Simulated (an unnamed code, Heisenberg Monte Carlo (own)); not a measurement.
# NaVSe2: checking a spin model with pencil and paper

Task: from a short table of exchange couplings for NaVSe2, derive the molecular field and what follows from it.

Calculated with the unnamed code; PBEsol with U = 1.92 eV on V d; plane-wave spin-polarised DFT, collinear, default PAW files, exchange couplings from one run's states.

In doubt: couplings from runs with rigid moments are approximate, which bears on exchange couplings and what follows from them.

### 1. The structure

The structure is trigonal, space group R-3m (No. 166). Conventional cell: a = 3.763 Å, b = 3.763 Å, c = 20.312 Å, α = 90.00°, β = 90.00°, γ = 120.00°. Nearest to Na lie 6 Se at 2.94 Å. Nearest to V lie 6 Se at 2.59 Å. Se has 3 V at 2.59 Å and 3 Na at 2.94 Å nearest. Farther neighbours and most contacts between anions are not listed.

### 2. The couplings

input.yaml

```yaml
crystal:
  lattice:
    - [1.8815272839, 1.0863002839, 6.7705448474]
    - [-1.8815272839, 1.0863002839, 6.7705448474]
    - [0.0, -2.1726005677, 6.7705448474]
  atoms:
    - { symbol: Na, position: [0.5, 0.5, 0.5] }
    - { symbol: V, position: [0.0, 0.0, 0.0], spin: 1.9 }
    - { symbol: Se, position: [0.2638869, 0.2638869, 0.2638869] }
    - { symbol: Se, position: [0.7361131, 0.7361131, 0.7361131] }
magnetization:
  spin_polarized: true
kpoints:
  mp_grid: { grid: [10, 10, 10] }
  band_path:
    path:
      - [0.0, 0.0, 0.0]
      - [0.5, 0.5, 0.5]
      - [0.8161715945, 0.1838284055, 0.5]
      - [0.5, -0.1838284055, 0.1838284055]
      - [0.5, 0.0, 0.0]
      - [0.0, 0.0, 0.0]
      - [0.3419142027, -0.3419142027, 0.0]
    npoints: 11
hamiltonian:
  xc: pbesol
  hubbard:
    sites: [{ species: V, l: d, u_eff: 1.92, starting_ns: occupation_matrices }]
scf:
  occupations: { method: fermi_dirac, width: 0.05 }
  lower_state_search: "off"
output:
  write_bands: true
  eigenstates:
    nscf_kmesh: { grid: [10, 10, 10] }
    top_band: c54
    exchange_couplings: { magnetic: [{ species: V }] }
checkpoint:
  read: ground.run
```

Run with:

```bash
$ dft run input.yaml --threads 2 --pin off --max-ram 5120MiB --backend cpu --events-out ev --progress --plain --runs-dir out
```

Numbers of over 12 decimals in the logs are rounded to 6 here.

Output:

```text
Warning: crystal.symmetry: narrowed to the stabiliser of the occupation matrices — unitary ops 12 → 4; lowered by the specified shell (site 1, l: d); largest admitted image defect 6.7e-16, smallest excluded 4.8e-1 — at a splitting's scale: the group the occupation matrices' own texture admits
[...]
k-point 0 ↑: bands = [... 23 lower, 7.2825, 7.4070, 7.7175, 8.2800, 8.3096, 8.4325, 10.7890, 11.1403, ... 3 higher]
  k-point 1 ↑: bands = [... 23 lower, 6.9559, 7.2730, 7.7850, 7.8437, 8.1271, 8.8086, 10.3418, 10.9864, ... 3 higher]
  k-point 2 ↑: bands = [... 23 lower, 5.9444, 6.9898, 7.5099, 7.6631, 8.0693, 9.0330, 9.9061, 10.8201, ... 3 higher]
  k-point 281 ↓: bands = [... 23 lower, 6.3352, 8.1281, 8.1474, 9.9220, 10.6828, 11.1780, 12.0542, 12.0682, ... 3 higher]
Occupation matrices written to <dir>
[key lines of the parts left out:]
SCF converged after 21 iterations
Magnetization: 2.0002 μB (28.0001 up, 25.9999 down)
Free energy (F): -15211.529153 eV
Fermi energy:    8.451399 eV
```

Run time: 4.8 min. Hardware: 2 threads of Arm Neoverse V2, shared host; peak memory 2.7 GiB.

No rotation is typed; constrained moments failed or did not fit here, and the run fell back to rigid ones.

This run about the ferromagnetic state, at rigid moments, gave the couplings below. The convention is E = −Σ J_ij e_i·e_j over ordered pairs of unit vectors, so every pair counts twice and J > 0 favours parallel moments. The V atoms that carry the moments see the same couplings, so one of them stands for all; s is +1 for neighbours whose moment is parallel in this state and −1 for opposed ones.

| distance (Å) | neighbours z | s | J (meV) |
| --- | --- | --- | --- |
| 3.76 | 2 | +1 | 3.22 |
| 3.76 | 4 | +1 | 2.99 |
| 6.52 | 4 | +1 | 0.275 |
| 6.52 | 2 | +1 | -0.188 |
| 7.11 | 4 | +1 | 0.0835 |
| 7.11 | 2 | +1 | 0.0177 |
| 7.53 | 2 | +1 | 0.0367 |
| 7.53 | 4 | +1 | -0.283 |
| 8.04 | 4 | +1 | -0.0728 |
| 8.04 | 2 | +1 | 0.0146 |
| 8.88 | 4 | +1 | 0.034 |
| 8.88 | 4 | +1 | 0.0226 |
| 8.88 | 4 | +1 | 0.00577 |

Shells beyond 8.88 Å are left out: from this cut on the running sum stays, over the next shells, within 2.5 % of the sum out to 11.3 Å, so closeness to the program's value is partly built in; the exercise shows the formula.

### 3. The molecular field

In mean field each spin sees h = 2 J₀ m along its own direction, with J₀ = Σ z s J (the 2 comes from counting each pair twice). For classical unit spins m = coth x − 1/x with x = h/k_BT, which is x/3 for small x, so order sets in at k_BT = 2 J₀/3.

| distance (Å) | z × s × J | term (meV) | running J₀ (meV) | 2 J₀/3k_B (K) |
| --- | --- | --- | --- | --- |
| 3.76 | 2 × (+1) × (3.22) | 6.44 | 6.44 | 49.8 |
| 3.76 | 4 × (+1) × (2.99) | 12.0 | 18.4 | 142 |
| 6.52 | 4 × (+1) × (0.275) | 1.1 | 19.5 | 151 |
| 6.52 | 2 × (+1) × (-0.188) | -0.376 | 19.1 | 148 |
| 7.11 | 4 × (+1) × (0.0835) | 0.334 | 19.5 | 151 |
| 7.11 | 2 × (+1) × (0.0177) | 0.0354 | 19.5 | 151 |
| 7.53 | 2 × (+1) × (0.0367) | 0.0734 | 19.6 | 151 |
| 7.53 | 4 × (+1) × (-0.283) | -1.13 | 18.4 | 143 |
| 8.04 | 4 × (+1) × (-0.0728) | -0.291 | 18.1 | 140 |
| 8.04 | 2 × (+1) × (0.0146) | 0.0292 | 18.2 | 141 |
| 8.88 | 4 × (+1) × (0.034) | 0.136 | 18.3 | 142 |
| 8.88 | 4 × (+1) × (0.0226) | 0.0904 | 18.4 | 142 |
| 8.88 | 4 × (+1) × (0.00577) | 0.0231 | 18.4 | 143 |

With k_B = 0.08617 meV/K: T = 2 × 18.42 / (3 × 0.08617) = 143 K. The program, summing all shells, gives 147 K.

### 4. Spin waves

A small precession e_i ∝ exp(iq·R_i) about the ferromagnet obeys ħω(q) = (2g/μ)[J(0) − J(q)], without damping, with g = 2, μ = 2.003 the moment in Bohr magnetons that a rotation carries, and J(q) = Σ J cos(q·R). At the point S0, q = (0.342, -0.342, 0.000) in fractions of the reciprocal vectors:

| distance (Å) | z | Σ cos(q·R) | (z − Σ cos) × J (meV) |
| --- | --- | --- | --- |
| 3.76 | 2 | -1.09 | 9.96 |
| 3.76 | 4 | -1.90 | 17.6 |
| 6.52 | 4 | 3.97 | 0.00716 |
| 6.52 | 2 | 1.97 | -0.00489 |
| 7.11 | 4 | 0.91 | 0.258 |
| 7.11 | 2 | -1.09 | 0.0547 |
| 7.53 | 2 | -0.81 | 0.103 |
| 7.53 | 4 | -2.16 | -1.74 |
| 8.04 | 4 | 1.19 | -0.204 |
| 8.04 | 2 | -0.81 | 0.0410 |
| 8.88 | 4 | -1.90 | 0.201 |
| 8.88 | 4 | 0.88 | 0.0705 |
| 8.88 | 4 | 1.17 | 0.0164 |

The sum is 26.4 meV, so ħω = 4 × 26.40 / 2.003 = 52.7 meV. The program's branch has 53.9 meV there.

### 5. A check against total energies

The energy of a collinear order is −Σ z s J a spin, with the signs s of that order. Summed by program over every pair out to 11.3 Å, against the free energies of self-consistent runs at a smearing of 0.05 eV (meV a magnetic atom, above «ferro +»; q in fractions of the reciprocal vectors of the smallest cell):

| typed order | from the couplings | self-consistent | largest moment (μB) |
| --- | --- | --- | --- |
| antiferro q=(0,0,1/2) +− | 25.6 | 25.8 | 1.86 |

### 6. Outcome

- J₀ from the table: 18.4 meV
- mean-field temperature by hand: 143 K
- mean-field temperature of the program: 147 K
- magnon at S0, by hand and by the program: 52.7 and 53.9 meV

**Reading.** The table gives J₀ = 18.4 meV and a mean-field temperature of 143 K, 3.1 % from the program's value. Summed by distance, the neighbours at 3.76 Å support the order most, with 18.4 meV. The negative terms, 3 of 13, work against the order and lower J₀ by 1.80 meV together. The couplings miss the energies of the other orders by up to 1 %; leaving out the last 1 Å of pairs moves the sums by up to 0.271 meV. Fluctuations lower the estimate: 77.2 K by Tyablikov, 86.5 K by Monte Carlo (own code), smoothed heat-capacity peak and 37.2 K by its susceptibility peak, against 147 K in mean field.

What this leaves open: In sibling runs with other settings (strain; 5 of 5 at rigid moments) the mean-field temperature, where this order stays the lowest by its couplings, runs from 132 to 152 K; it is not, or not firmly, in 1 (biaxial strain -4 % (normal to the conventional c)). This exercise is set only for crystals whose listed pairs give the program's mean-field value within 4 %, so that agreement is no test of the method. Temperatures are for classical spins of fixed length. Couplings at rigid moments can miss size and sign. The cell is a computed entry of a database, at its computed volume; whether it is the phase that this substance takes at low temperature was not checked, so the results belong to this structure alone. The program's own search for lower states was off in the run that this rests on.

[Logs and program files are shortened in this print: banners, set-up blocks, solver, clock and traceback lines can be left out without a mark of their own.]

[Logs are printed without paths, hosts, clocks, repeated set-up lines and the standing remarks that a program may print on its own settings, such as how far it seeks lower states.]

[Hosts, paths, dates, database ids (printed as entryN), source tags and the programs' standing remarks are cut or masked in the printed files.]

[Where a cell is said to come from a database of computed structures, the database is the Materials Project.]
